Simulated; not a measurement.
# LiF (Fm-3m): V_Li, q = +1, part 2 of 2

Wanted: the geometry of V_Li at charge +1 in LiF (Fm-3m), and the states that it brings. We take a cell of 54 host atoms with 1 Li taken out.

Plane-wave PAW DFT, PBEsol; relaxation and single points of a defect supercell at fixed charge in a uniform background.

So far: Starting point; Relaxation, PBEsol.

## 3. Single point

Level of this step: plane-wave PAW DFT, PBEsol; single point of a charged defect supercell on the structure relaxed with PBEsol; PAW set soft_1.

Defect states can disperse in a cell of this size, so the energy is taken again at a 2×2×2 shifted mesh, on the relaxed structure. This run also reports how far each state near the gap is spread.

The sampling is now a 2×2×2 shifted mesh.

qp1.point/input.yaml reads:

```yaml
crystal:
  checkpoint: "../qp1.relax_smeared.run"
  host: checkpoint
total_charge: 1
basis:
  ecutwfc: 420
  xc_grid: 2
hamiltonian:
  xc: pbesol
  pseudopotentials: { kind: paw, paw: { folder: soft_1 }, xc_functional: pbe }
kpoints:
  mp_grid: { grid: [2, 2, 2], shift: [0.5, 0.5, 0.5] }
scf:
  occupations: { method: fermi_dirac, width: 0.01 }
  max_iter: 80
output:
  forces: true
  eigenvalues: true
  charged_corrections:
    epsilon: 2.09
    static_epsilon: 9.46
    defect_position: [0.666667, 0.666667, 0.333333]
  eigenstates: { localisation: true }
  populations: true
  band_densities: [{ bands: [v1, v1] }, { bands: [c1, c1] }]
  write_density: true
  write_potential: true
  volumetric_format: npy
  elf: true
checkpoint:
  read: "../qp1.relax_smeared.run"
  write: "../qp1.point.run"
  compress: false
  write_wavefunctions: false
  write_every: 100000
```

The run is started by

```
dft run input.yaml --threads 4 --pin off --max-ram 7536MiB --backend cpu --events-out ev --progress --plain --runs-dir out
```

Numbers of over 12 decimals in the logs are rounded to 6 here.

Output:

```text
[...]
crystal.checkpoint: the structure is that of <dir>, a `relax` run, at its step 4: its result, under pbesol at a charge of 1 e; 53 atoms read, 0 with a starting moment; crystal.structure_sha256 for this input is
[...]
Crystal: 53 atoms, lattice volume = 453.969 Å³
Basis set: ecut = 420 eV, 8801 PW (Γ), exchange–correlation on 120×120×120 points (8 copies of the dense FFT grid, shifted against one another)
Bands: 186, of which v1, the nominal top of the filled ones, is band 133 counted from 1 (132 counted from 0)
Symmetry: 1 space group operations
[...]
k-points: 4 of 8 (time reversal used)
[...]
Stability of the state it starts from, as read at its close in the unpolarized treatment: not read negative (Ritz values of 1 − χ₀K, real part plus size of imaginary part, from 1.1 to 1.1, by its mixing steps under no symmetry)
[...]
iter 1 solved again at ethr=1.73e-5 eV; its pass at ethr=3.10e-3 eV (dr2=4.59e-2 eV) is discarded
[...]
SCF iter  13: F=-26967.570996 eV  HF=-26967.570996 eV  |F-HF|=7.57e-8  |Δ(HF+E_count)|=   4.42e-8  Δρ=4.15e-6  dr2=9.02e-8  ethr=3.76e-11  ⟨swp⟩=22.0  Hψ=5527  notcnv=0
SCF 1 converged in 13 iterations: F = -26967.570996 eV  dr2 = 9.02e-8
[...]
SCF converged after 13 iterations
Free energy (F): -26967.570996 eV
[...]
Internal energy: -26967.553097 eV  (E = F + TS)
E sigma→0 (E₀):  -26967.562046 eV
Entropy (-TS):   -0.017899 eV (-0.338 meV/atom)
Fermi energy:    0.312180 eV
[...]
--- Forces (eV/Å), atoms counted from 1 ---
  atom   1  Li    -0.01119234    -0.00590775     0.00417143
  atom   2  F     -0.01192470    -0.00957893    -0.00677679
  [... 6 atoms left out ...]
  atom   9  Li    -0.00480650     0.00619340     0.00076476
  [... 11 atoms left out ...]
  atom  21  Li     0.00054789    -0.00104823     0.00092860
  [... 6 atoms left out ...]
  atom  28  F     -0.01351319    -0.00050952     0.01597621
  [... 3 atoms left out ...]
  atom  32  F     -0.01011566     0.01623571    -0.00342027
  [... 1 atom left out ...]
  atom  34  F     -0.00859709     0.00959439     0.00706755
  atom  35  Li     0.00414247    -0.00020902    -0.00175516
  [... 1 atom left out ...]
  atom  37  Li    -0.00113385    -0.00336799     0.00484151
  [... 6 atoms left out ...]
  atom  44  F      0.01195038    -0.00389392    -0.00986955
  [... 1 atom left out ...]
  atom  46  F      0.00581902    -0.01605141     0.00879445
  [... 3 atoms left out ...]
  atom  50  F      0.01003203     0.00682773    -0.01328610
  [... 3 atoms left out ...]
  max |Σ_I F_I| component: 1.38e-5 eV/Å
--- Charged-cell corrections in eV (Makov–Payne, q = +1.000 e, ε = 2.090 of the electrons, 9.460 with the ions) ---
[...]
E_corr1          = +1.294613  (monopole, q²α_M/2εL)
  F Makov-Payne    = n/a  (the rows are of the electrons' constant alone; dft place-levels tells what screens the charge)
[...]
--- Band table (eV) ---
[...]
[... further k-points left out ...]
--- Löwdin populations: 53 sites ---
  site symbol       q [e]
     0     Li      2.2193
     1      F      7.6593
  [... 6 atoms left out ...]
     8     Li      2.2147
  [... 11 atoms left out ...]
    20     Li      2.2148
  [... 6 atoms left out ...]
    27      F      7.6339
  [... 3 atoms left out ...]
    31      F      7.6334
  [... 1 atom left out ...]
    33      F      7.6329
    34     Li      2.2148
  [... 1 atom left out ...]
    36     Li      2.2148
  [... 6 atoms left out ...]
    43      F      7.6330
  [... 1 atom left out ...]
    45      F      7.6333
  [... 3 atoms left out ...]
    49      F      7.6329
  [... 3 atoms left out ...]
  spilling = 0.005388 (of n_electrons = 266.000000)
--- Band densities, each state counted as filled ---
  window                                       electrons  max residual (eV)  cut levels
  bands: [v1, v1]                               2.000000             2.5e-9           1
  bands: [c1, c1]                               2.000000             3.0e-9           1
```

Elapsed: 33 s, on 4 threads of Arm Neoverse V1, shared host; peak memory 1.8 GiB.

Under PBEsol at a 2×2×2 shifted mesh the largest force component on this structure is 0.02 eV/Å.

States next to the filling edge at the first k-point, on the run's own zero (eigenstates.tsv). The participation number counts the atoms that a state is spread over, of 53; bands count from 0.

```
spin  band  energy (eV)  occupation  participation  largest share on  share
both   128        0.190        2.00           22.1                F6   0.09
both   129        0.190        2.00           21.9                F6   0.09
both   130        0.261        1.99           14.9               F32   0.12
both   131        0.262        1.99           14.9               F34   0.15
both   132        0.323        0.52           25.0               F46   0.06
both   133        0.323        0.50           24.9               F44   0.07
both   134        9.406        0.00           52.9               F28   0.02
both   135       10.480        0.00           52.2                F6   0.02
both   136       10.905        0.00           47.7                F6   0.04
both   137       11.015        0.00           45.1               F38   0.04
both   138       11.016        0.00           45.1               F14   0.03
```

Valence electrons by atom (Löwdin), nearest atoms first, with the excess over far atoms of the same element, which can also hold differences between inequivalent host sites (the log counts sites from 0):

```
atom  distance from the centre (Å)  electrons  excess
 F34                          2.14      7.633  -0.035
 F46                          2.15      7.633  -0.035
 F50                          2.15      7.633  -0.035
 F28                          2.16      7.634  -0.034
 F32                          2.16      7.633  -0.035
 F44                          2.16      7.633  -0.035
Li35                          2.80      2.215  -0.004
Li21                          2.81      2.215  -0.003
```

ELF in the ac plane at fractional y = 0.667, through the centre, with atoms of Li within 0.45 Å of it. It is the smooth field of the valence electrons, not physical close to the nuclei.

Values, 13 rows by 16 columns, each cell a mean:
```
0.51 0.08 0.06 0.10 0.08 0.52 0.32 0.04 0.10 0.06 0.30 0.48 0.03 0.09 0.08 0.18
0.03 0.04 0.06 0.18 0.12 0.03 0.04 0.04 0.14 0.17 0.04 0.04 0.04 0.10 0.19 0.08
0.04 0.16 0.13 0.05 0.05 0.03 0.12 0.17 0.06 0.06 0.04 0.07 0.18 0.09 0.05 0.04
0.32 0.07 0.10 0.04 0.19 0.41 0.09 0.10 0.06 0.10 0.46 0.14 0.09 0.09 0.04 0.44
0.84 0.16 0.04 0.05 0.17 0.82 0.50 0.03 0.05 0.08 0.71 0.69 0.03 0.05 0.04 0.39
0.06 0.03 0.07 0.19 0.10 0.06 0.09 0.03 0.12 0.11 0.04 0.09 0.03 0.12 0.19 0.06
0.05 0.13 0.09 0.08 0.09 0.04 0.08 0.08 0.04 0.07 0.03 0.04 0.10 0.06 0.10 0.07
0.08 0.11 0.14 0.04 0.11 0.19 0.06 0.11 0.04 0.01 0.01 0.02 0.09 0.08 0.03 0.21
0.79 0.08 0.04 0.03 0.26 0.91 0.41 0.02 0.02 0.01 0.00 0.00 0.01 0.02 0.04 0.69
0.30 0.06 0.08 0.16 0.07 0.20 0.20 0.03 0.10 0.07 0.01 0.01 0.02 0.07 0.10 0.08
0.04 0.08 0.06 0.13 0.12 0.04 0.07 0.07 0.08 0.11 0.03 0.03 0.05 0.04 0.11 0.07
0.04 0.15 0.15 0.04 0.05 0.04 0.10 0.18 0.07 0.03 0.08 0.04 0.13 0.08 0.03 0.09
0.60 0.06 0.06 0.03 0.38 0.74 0.17 0.06 0.04 0.14 0.82 0.43 0.04 0.05 0.06 0.73
```
Columns run along a (8.6 Å), rows up along c (8.6 Å). Atoms in or near the plane, at fractional coordinates: Li at (0.99, 0.01), Li at (0.99, 0.33), Li at (0.00, 0.67), Li at (0.33, 0.00), Li at (0.34, 0.33), Li at (0.34, 0.66), Li at (0.67, 0.00), Li at (0.67, 0.66).

Electrostatic potential energy in the ac plane at fractional y = 0.667, through the centre, with atoms of Li within 0.45 Å of it. With pseudopotentials it is smooth inside the atoms' cores, unlike the true potential.

Ten even steps from '0' (-29 eV) to '9' (10 eV), each cell a mean:
```
027899720168997301689873
557899874478998755789987
888999988788999988889999
999999999999999999999999
999999889999998899999888
789998778899987789999876
378998523789984247999841
037998500379984003899850
016899730158986201689873
447899874368998643789987
888899988788999887889998
999999999999999999999999
999998889999999999999888
889998767899999999999876
378998523689999999999741
048998500279999999999840
027899730158999999999862
447899875468999999999987
888899998888999999999998
999999999999999999999999
999998889999988899999888
789998767899986678999865
378998423789984126899731
038998400379985002799840
```
Columns run along a (8.6 Å; values clipped at the 3rd and 97th percentile), rows up along c (8.6 Å). Atoms in or near the plane, at fractional coordinates: Li at (0.99, 0.01), Li at (0.99, 0.33), Li at (0.00, 0.67), Li at (0.33, 0.00), Li at (0.34, 0.33), Li at (0.34, 0.66), Li at (0.67, 0.00), Li at (0.67, 0.66).

Valence density in the ac plane at fractional y = 0.667, through the centre, with atoms of Li within 0.45 Å of it. It is the smooth field of the valence electrons, not physical close to the nuclei.

Ten steps, logarithmic in the rise over the least value, from '0' (0.0 e/Å³) to '9' (7.2 e/Å³), each cell a mean:
```
862111179721111687211126
431111125421111144111112
111112111111121111111211
111111111111111111111111
111111111111111111111111
111111111111111111111112
621111366211114651111147
961111389721115996111149
972111179831112797211126
542111125621111355111112
111112111111111111111211
111111111111111001111111
111111111111000001111111
111111121111000000111122
621111377311000000011157
961111389720000000000159
972111169831000000000127
541111114421110000001112
111112111111111000001111
111111111111111100001111
111111111111111101111111
211111121111112321111123
621111476211114773111158
961111499611114997111159
```
Columns run along a (8.6 Å), rows up along c (8.6 Å). Atoms in or near the plane, at fractional coordinates: Li at (0.99, 0.01), Li at (0.99, 0.33), Li at (0.00, 0.67), Li at (0.33, 0.00), Li at (0.34, 0.33), Li at (0.34, 0.66), Li at (0.67, 0.00), Li at (0.67, 0.66).

From the caveats of place-levels on the PBEsol run of this state at a 2×2×2 shifted mesh, each cut to its opening words:

- charge +1: it parts from the run at its places by a charge that spreads by about 3.3 Å along one vector (1.2 Å or more is wide), by its potential at epsilon 2.09, taken [...]
- charge +1: its alignment with the host at atomic sites is doubtful: the cell is too small to show whether the defect's potential has decayed: take a larger one

## 4. What came out

```json
{"charge": "+1", "total moment": "none, the run has no spin polarisation", "energy over the lowest state of this charge, uncorrected": "0.05 eV", "energy gained in the first finished relaxation of this state as set up": "0.53 eV, from the randomly displaced start", "largest displacement from the ideal sites": "0.12 Å", "atoms nearest to the centre": "F 2.14, F 2.15, F 2.15, F 2.16, F 2.16, F 2.16 Å", "states at the filling edge": "filled in part"}
```

**Reading.** At charge +1 the cell relaxes by 0.53 eV from its start (a figure that depends in part on that start) in its first finished relaxation; after the last one (PBEsol) atoms stand up to 0.12 Å from the ideal sites. place-levels (PBEsol) holds charge +1 at 2 μB (lowest) and 0 μB (0.04 eV over the lowest), and puts (+1/0) at 0.00 eV (with band filling) above the valence top, with a gap of 8.67 eV. Another run of this charge, with another spin or start, lies 0.05 eV lower under PBEsol at a 2×2×2 shifted mesh, a margin that sampling or further relaxation can turn. The energy fell by 0.525 eV from the randomly displaced start; against the sites as typed, F28 ends farthest off, by 0.12 Å, once the mean shift is taken out. Under PBEsol at a 2×2×2 shifted mesh, some levels at the filling edge are filled in part, under a smearing of 0.01 eV. Fixed occupations did not converge here, and a width of 0.01 eV did. Keep in mind: the images are only 8.6 Å apart; PBEsol makes the gap too small and tends to spread out bound carriers.

[Logs are printed without paths, hosts, clocks, repeated set-up lines and the standing remarks that a program may print on its own settings, such as how far it seeks lower states.]

[Hosts, paths, dates, database ids (printed as entryN), source tags and the programs' standing remarks are cut or masked in the printed files.]

[A defect's name tells the site on which it was built; relaxed atoms can leave that site.]

[For some hosts the program warned that the k-mesh of the response run may be too coarse for force constants and the static dielectric constant; such warnings are not shown here.]
